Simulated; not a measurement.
## Preparing Al2O3 (R-3c) as a host crystal

Aim: the runs on the perfect crystal Al2O3 (R-3c) that a defect calculation needs first.

Method: plane-wave PAW DFT, PBEsol; single point of the host's primitive cell on a dense mesh; PAW set soft_1, in the first sound run; inputs show where later runs differ.

### Step 1. Set-up

Symmetry: R-3c, No. 167, trigonal system. The conventional cell has a = 4.702 Å, b = 4.702 Å, c = 12.818 Å, α = 90.00°, β = 90.00°, γ = 120.00°. Al has 6 O at 1.83 to 1.94 Å nearest. Nearest to O lie 4 Al at 1.83 to 1.94 Å. Farther neighbours and most contacts between anions are not listed.

### Step 2. Primitive cell on a dense mesh

A dense mesh gives the host's converged energy, against which the supercell's sampling is tested.

The input, dense/input.yaml:

```yaml
crystal:
  lattice:
    - [2.3508528736, 1.3572655394, 4.272558197]
    - [-2.3508528736, 1.3572655394, 4.272558197]
    - [0.0, -2.7145310788, 4.272558197]
  atoms:
    - { symbol: Al, position: [0.6479531978, 0.6479531978, 0.6479531978] }
    - { symbol: Al, position: [0.8520468022, 0.8520468022, 0.8520468022] }
    - { symbol: Al, position: [0.1479531978, 0.1479531978, 0.1479531978] }
    - { symbol: Al, position: [0.3520468022, 0.3520468022, 0.3520468022] }
    - { symbol: O, position: [0.4441683055, 0.0558316945, 0.75] }
    - { symbol: O, position: [0.9441683055, 0.25, 0.5558316945] }
    - { symbol: O, position: [0.0558316945, 0.75, 0.4441683055] }
    - { symbol: O, position: [0.75, 0.4441683055, 0.0558316945] }
    - { symbol: O, position: [0.25, 0.5558316945, 0.9441683055] }
    - { symbol: O, position: [0.5558316945, 0.9441683055, 0.25] }
basis:
  ecutwfc: 420
  xc_grid: 2
hamiltonian:
  xc: pbesol
  pseudopotentials: { kind: paw, paw: { folder: soft_1 }, xc_functional: pbe }
kpoints:
  mp_grid: { grid: [7, 7, 7] }
scf:
  occupations: { method: fermi_dirac, width: 0.01 }
  max_iter: 80
```

Command:

```
> dft run input.yaml --threads 4 --pin off --max-ram 7536MiB --backend cpu --events-out ev --progress --plain --runs-dir out
```

Numbers of over 12 decimals in the logs are rounded to 6 here.

Output:

```text
Engine: dft, aarch64-unknown-linux-gnu
Pseudopotentials: kind: paw
Pseudopotential: Al, paw, valence charge 3, recommended cutoff 420 eV (normal), soft_1/Al.paw
Pseudopotential: O, paw, valence charge 6, recommended cutoff 420 eV (normal), soft_1/O.paw
Functional definition: PBEsol
  exchange = pbesol_x
  correlation = pbesol_c
Crystal: 10 atoms, lattice volume = 81.796 Å³
Basis set: ecut = 420 eV, 1593 PW (Γ), exchange–correlation on 72×72×72 points (8 copies of the dense FFT grid, shifted against one another)
Bands: 34, of which v1, the nominal top of the filled ones, is band 24 counted from 1 (23 counted from 0)
Symmetry: 12 space group operations
Space group: R-3c (ITA 167), of the structure as read, at distance tolerance 4.3e-5 Å
k-points: 44 of 343
Non-local potential: Al, projectors of the file, l = 0: 2, l = 1: 2, l = 2: 1
Non-local potential: O, projectors of the file, l = 0: 2, l = 1: 2, l = 2: 1
PAW form: soft (Blöchl's): semilocal exchange-correlation on the pseudo side does not see the compensation charge
PAW frozen core: Al, regenerated for the run's functional, and the local potential with it (the file was generated under x = pbe(κ = 0.804, μ = 0.219515), c = pbe(β = 0.066725))
PAW frozen core: O, regenerated for the run's functional, and the local potential with it (the file was generated under x = pbe(κ = 0.804, μ = 0.219515), c = pbe(β = 0.066725))
PAW one-centre angular grid: Al, 110 points (default); XC on 64 Gauss nodes
PAW one-centre angular grid: O, 110 points (default); XC on 64 Gauss nodes
Initial density: superposition of atomic densities (chi_scale 0.1, normalization cell, long waves kept (reshape's long-wave potential 0.00 eV rms))
Initial wavefunctions: pseudopotential atomic-orbital guess
Functional: x = pbesol(κ = 0.804, μ = 0.123457), c = pbesol(β = 0.046)
SCF iter   1: F=—  HF=-5482.237181 eV  |F-HF|=—  |Δ(HF+E_count)|=         —  Δρ=1.25e-1  dr2=1.18e1  ethr=3.10e-3  ⟨swp⟩=7.0  Hψ=7423  notcnv=0  defer=5
preconditioner: auto → Resta (q_TF=auto, 2.496 Å⁻¹)  ε∞=3.3  [insulator: Δε(μ)=7.603 eV  Ē_g=18.825 eV  σ=0.010 eV  W_gap=1.00  n_scr=20 (ndim 8)  ℏωp=28.4 eV  f_vac=0.000  D(μ)=0.00/eV (n_scr^D=0)  ε∞_Penn≈3.3]
SCF iter   2: F=—  HF=-5478.964038 eV  |F-HF|=—  |Δ(HF+E_count)|=    3.27e0  Δρ=4.22e-2  dr2=7.50e-1  ethr=3.10e-3  ⟨swp⟩=3.0  Hψ=3419  notcnv=0  defer=146
SCF iter   3: F=—  HF=-5478.792276 eV  |F-HF|=—  |Δ(HF+E_count)|=   1.72e-1  Δρ=2.10e-2  dr2=2.00e-1  ethr=1.56e-3  ⟨swp⟩=1.3  Hψ=1366  notcnv=0  defer=146
SCF iter   4: F=—  HF=-5478.757362 eV  |F-HF|=—  |Δ(HF+E_count)|=   3.49e-2  Δρ=1.42e-3  dr2=8.85e-4  ethr=4.17e-4  ⟨swp⟩=3.0  Hψ=2334  notcnv=0  defer=146
SCF iter   5: F=—  HF=-5478.758041 eV  |F-HF|=—  |Δ(HF+E_count)|=   6.79e-4  Δρ=1.78e-4  dr2=3.06e-5  ethr=1.84e-6  ⟨swp⟩=2.2  Hψ=2447  notcnv=0  defer=102
automatic band count: iteration 5 solves 33 bands in place of 34: the levels show a gap, and the empty bands left out lie too high to hold charge; the band table lists the bands solved (type scf.n_extra_bands for more)
SCF iter   6: F=—  HF=-5478.758061 eV  |F-HF|=—  |Δ(HF+E_count)|=   1.98e-5  Δρ=4.02e-5  dr2=1.46e-6  ethr=6.38e-8  ⟨swp⟩=2.7  Hψ=2689  notcnv=0  defer=102
SCF iter   7: F=-5478.758061 eV  HF=-5478.758061 eV  |F-HF|=4.77e-9  |Δ(HF+E_count)|=   7.43e-7  Δρ=4.68e-6  dr2=1.34e-8  ethr=2.08e-10  ⟨swp⟩=3.0  Hψ=3385  notcnv=0
SCF 1 converged in 7 iterations: F = -5478.758061 eV  dr2 = 1.34e-8
  greatest PAW one-centre occupation: 0.857 electrons in one spin orbital (limit 2), on the O atom at site 9 (counted from 0), in its partial waves of l = 0
SCF converged after 7 iterations
Free energy (F): -5478.758061 eV
Harris-Foulkes:  -5478.758061 eV  (|F-HF|=4.77e-9)
Internal energy: -5478.758061 eV  (E = F + TS)
E sigma→0 (E₀):  -5478.758061 eV
Fermi energy:    11.405592 eV
--- Per-component energies (eV) ---
  E_band       = 78.070502
  E_kinetic    = 1146.051937
  E_local      = -1918.606510  (includes V_loc(G=0)·N_el)
  E_nonlocal   = 355.682831
  E_hartree    = 727.874784
  E_xc         = -587.657150
  E_vxc        = -680.175135  (∫ρ·V_xc dr)
  E_paw        = -2774.441804  (= ΣΔE_a)
  E_vpaw       = -280.636536  (= ΣTr[D̂ρ^β])
  E_aug_tail   = 0.004784  (compensation charges beyond the density's cutoff)
  E_ewald      = -2427.955218
  E_core_change = 0.288284  (= ΣΔE_core)
  E_smearing   = -0.000000  (= −TS)
  E_closure    = -0.000000  (closes the sum)
  Σ components = -5478.758061   (vs F -5478.758061, Δ=0.00e0)
```

Wall time 2.2 s (4 threads of Arm Neoverse V1, shared host); peak memory 0.41 GiB; 6.5 s of CPU time.

### Step 3. Self-consistent run

This step: plane-wave PAW DFT, PBEsol; single point of the defect-free supercell, a test of its k-points; PAW set soft_1.

System of this step: Al2O3 (R-3c). The cell holds 80 atoms: 32 Al and 48 O. Its edges and angles: a = 10.124 Å, b = 10.124 Å, c = 10.124 Å, α = 55.3°, β = 55.3°, γ = 55.3°.

The input, pristine.sampling/input.yaml:

```yaml
crystal:
  lattice:
    - [4.7017057472, 2.7145310788, 8.5451163941]
    - [-4.7017057472, 2.7145310788, 8.5451163941]
    - [0.0, -5.4290621576, 8.5451163941]
  atoms:
    - { symbol: Al, position: [0.3239765989, 0.3239765989, 0.3239765989] }
    - { symbol: Al, position: [0.4260234011, 0.4260234011, 0.4260234011] }
    - { symbol: Al, position: [0.0739765989, 0.0739765989, 0.0739765989] }
    - { symbol: Al, position: [0.1760234011, 0.1760234011, 0.1760234011] }
    - { symbol: O, position: [0.2220841528, 0.0279158472, 0.375] }
    - { symbol: O, position: [0.4720841528, 0.125, 0.2779158472] }
    - { symbol: O, position: [0.0279158472, 0.375, 0.2220841528] }
    - { symbol: O, position: [0.375, 0.2220841528, 0.0279158472] }
    - { symbol: O, position: [0.125, 0.2779158472, 0.4720841528] }
    - { symbol: O, position: [0.2779158472, 0.4720841528, 0.125] }
    - { symbol: Al, position: [0.3239765989, 0.3239765989, 0.8239765989] }
    - { symbol: Al, position: [0.4260234011, 0.4260234011, 0.9260234011] }
    - { symbol: Al, position: [0.0739765989, 0.0739765989, 0.5739765989] }
    - { symbol: Al, position: [0.1760234011, 0.1760234011, 0.6760234011] }
    - { symbol: O, position: [0.2220841528, 0.0279158472, 0.875] }
    - { symbol: O, position: [0.4720841528, 0.125, 0.7779158473] }
    - { symbol: O, position: [0.0279158472, 0.375, 0.7220841528] }
    - { symbol: O, position: [0.375, 0.2220841528, 0.5279158472] }
    - { symbol: O, position: [0.125, 0.2779158472, 0.9720841528] }
    - { symbol: O, position: [0.2779158472, 0.4720841528, 0.625] }
    - { symbol: Al, position: [0.3239765989, 0.8239765989, 0.3239765989] }
    - { symbol: Al, position: [0.4260234011, 0.9260234011, 0.4260234011] }
    - { symbol: Al, position: [0.0739765989, 0.5739765989, 0.0739765989] }
    - { symbol: Al, position: [0.1760234011, 0.6760234011, 0.1760234011] }
    - { symbol: O, position: [0.2220841528, 0.5279158472, 0.375] }
    - { symbol: O, position: [0.4720841528, 0.625, 0.2779158472] }
    - { symbol: O, position: [0.0279158472, 0.875, 0.2220841528] }
    - { symbol: O, position: [0.375, 0.7220841528, 0.0279158472] }
    - { symbol: O, position: [0.125, 0.7779158473, 0.4720841528] }
    - { symbol: O, position: [0.2779158472, 0.9720841528, 0.125] }
    - { symbol: Al, position: [0.3239765989, 0.8239765989, 0.8239765989] }
    - { symbol: Al, position: [0.4260234011, 0.9260234011, 0.9260234011] }
    - { symbol: Al, position: [0.0739765989, 0.5739765989, 0.5739765989] }
    - { symbol: Al, position: [0.1760234011, 0.6760234011, 0.6760234011] }
    - { symbol: O, position: [0.2220841528, 0.5279158472, 0.875] }
    - { symbol: O, position: [0.4720841528, 0.625, 0.7779158473] }
    - { symbol: O, position: [0.0279158472, 0.875, 0.7220841528] }
    - { symbol: O, position: [0.375, 0.7220841528, 0.5279158472] }
    - { symbol: O, position: [0.125, 0.7779158473, 0.9720841528] }
    - { symbol: O, position: [0.2779158472, 0.9720841528, 0.625] }
    - { symbol: Al, position: [0.8239765989, 0.3239765989, 0.3239765989] }
    - { symbol: Al, position: [0.9260234011, 0.4260234011, 0.4260234011] }
    - { symbol: Al, position: [0.5739765989, 0.0739765989, 0.0739765989] }
    - { symbol: Al, position: [0.6760234011, 0.1760234011, 0.1760234011] }
    - { symbol: O, position: [0.7220841528, 0.0279158472, 0.375] }
    - { symbol: O, position: [0.9720841528, 0.125, 0.2779158472] }
    - { symbol: O, position: [0.5279158472, 0.375, 0.2220841528] }
    - { symbol: O, position: [0.875, 0.2220841528, 0.0279158472] }
    - { symbol: O, position: [0.625, 0.2779158472, 0.4720841528] }
    - { symbol: O, position: [0.7779158473, 0.4720841528, 0.125] }
    - { symbol: Al, position: [0.8239765989, 0.3239765989, 0.8239765989] }
    - { symbol: Al, position: [0.9260234011, 0.4260234011, 0.9260234011] }
    - { symbol: Al, position: [0.5739765989, 0.0739765989, 0.5739765989] }
    - { symbol: Al, position: [0.6760234011, 0.1760234011, 0.6760234011] }
    - { symbol: O, position: [0.7220841528, 0.0279158472, 0.875] }
    - { symbol: O, position: [0.9720841528, 0.125, 0.7779158473] }
    - { symbol: O, position: [0.5279158472, 0.375, 0.7220841528] }
    - { symbol: O, position: [0.875, 0.2220841528, 0.5279158472] }
    - { symbol: O, position: [0.625, 0.2779158472, 0.9720841528] }
    - { symbol: O, position: [0.7779158473, 0.4720841528, 0.625] }
    - { symbol: Al, position: [0.8239765989, 0.8239765989, 0.3239765989] }
    - { symbol: Al, position: [0.9260234011, 0.9260234011, 0.4260234011] }
    - { symbol: Al, position: [0.5739765989, 0.5739765989, 0.0739765989] }
    - { symbol: Al, position: [0.6760234011, 0.6760234011, 0.1760234011] }
    - { symbol: O, position: [0.7220841528, 0.5279158472, 0.375] }
    - { symbol: O, position: [0.9720841528, 0.625, 0.2779158472] }
    - { symbol: O, position: [0.5279158472, 0.875, 0.2220841528] }
    - { symbol: O, position: [0.875, 0.7220841528, 0.0279158472] }
    - { symbol: O, position: [0.625, 0.7779158473, 0.4720841528] }
    - { symbol: O, position: [0.7779158473, 0.9720841528, 0.125] }
    - { symbol: Al, position: [0.8239765989, 0.8239765989, 0.8239765989] }
    - { symbol: Al, position: [0.9260234011, 0.9260234011, 0.9260234011] }
    - { symbol: Al, position: [0.5739765989, 0.5739765989, 0.5739765989] }
    - { symbol: Al, position: [0.6760234011, 0.6760234011, 0.6760234011] }
    - { symbol: O, position: [0.7220841528, 0.5279158472, 0.875] }
    - { symbol: O, position: [0.9720841528, 0.625, 0.7779158473] }
    - { symbol: O, position: [0.5279158472, 0.875, 0.7220841528] }
    - { symbol: O, position: [0.875, 0.7220841528, 0.5279158472] }
    - { symbol: O, position: [0.625, 0.7779158473, 0.9720841528] }
    - { symbol: O, position: [0.7779158473, 0.9720841528, 0.625] }
basis:
  ecutwfc: 420
  xc_grid: 2
hamiltonian:
  xc: pbesol
  pseudopotentials: { kind: paw, paw: { folder: soft_1 }, xc_functional: pbe }
kpoints:
  mp_grid: { grid: [1, 1, 1], shift: [0.25, 0.25, 0.25] }
scf:
  occupations: { method: fermi_dirac, width: 0.01 }
  max_iter: 80
```

Output:

```text
[...]
Crystal: 80 atoms, lattice volume = 654.364 Å³
Basis set: ecut = 420 eV, 12761 PW (Γ), exchange–correlation on 144×144×144 points (8 copies of the dense FFT grid, shifted against one another)
Bands: 272, of which v1, the nominal top of the filled ones, is band 192 counted from 1 (191 counted from 0)
Symmetry: 96 space group operations
[...]
k-points: 1
[...]
SCF iter   1: F=—  HF=-43857.732881 eV  |F-HF|=—  |Δ(HF+E_count)|=         —  Δρ=1.25e-1  dr2=9.50e1  ethr=3.10e-3  ⟨swp⟩=6.0  Hψ=1145  notcnv=0  defer=40
[...]
SCF iter   7: F=-43829.766400 eV  HF=-43829.766400 eV  |F-HF|=2.12e-8  |Δ(HF+E_count)|=   7.59e-6  Δρ=4.92e-6  dr2=1.10e-7  ethr=1.70e-10  ⟨swp⟩=3.0  Hψ=562  notcnv=0
SCF 1 converged in 7 iterations: F = -43829.766400 eV  dr2 = 1.10e-7
[...]
SCF converged after 7 iterations
Free energy (F): -43829.766400 eV
[...]
Internal energy: -43829.766400 eV  (E = F + TS)
E sigma→0 (E₀):  -43829.766400 eV
Fermi energy:    11.524648 eV
[...]
```

The job ended after 5.2 s (4 threads; peak memory 1.3 GiB).

This step gave:

| Property | Result |
| --- | --- |
| energy over dense mesh | 0.003726 eV/atom |

(Continued in part 2 of 3.)

[Logs are printed without paths, hosts, clocks, repeated set-up lines and the standing remarks that a program may print on its own settings, such as how far it seeks lower states.]

[Hosts, paths, dates, database ids (printed as entryN), source tags and the programs' standing remarks are cut or masked in the printed files.]

[Runs of the host that timed out are not shown.]

[For some hosts the program warned that the k-mesh of the response run may be too coarse for force constants and the static dielectric constant; such warnings are not always shown.]
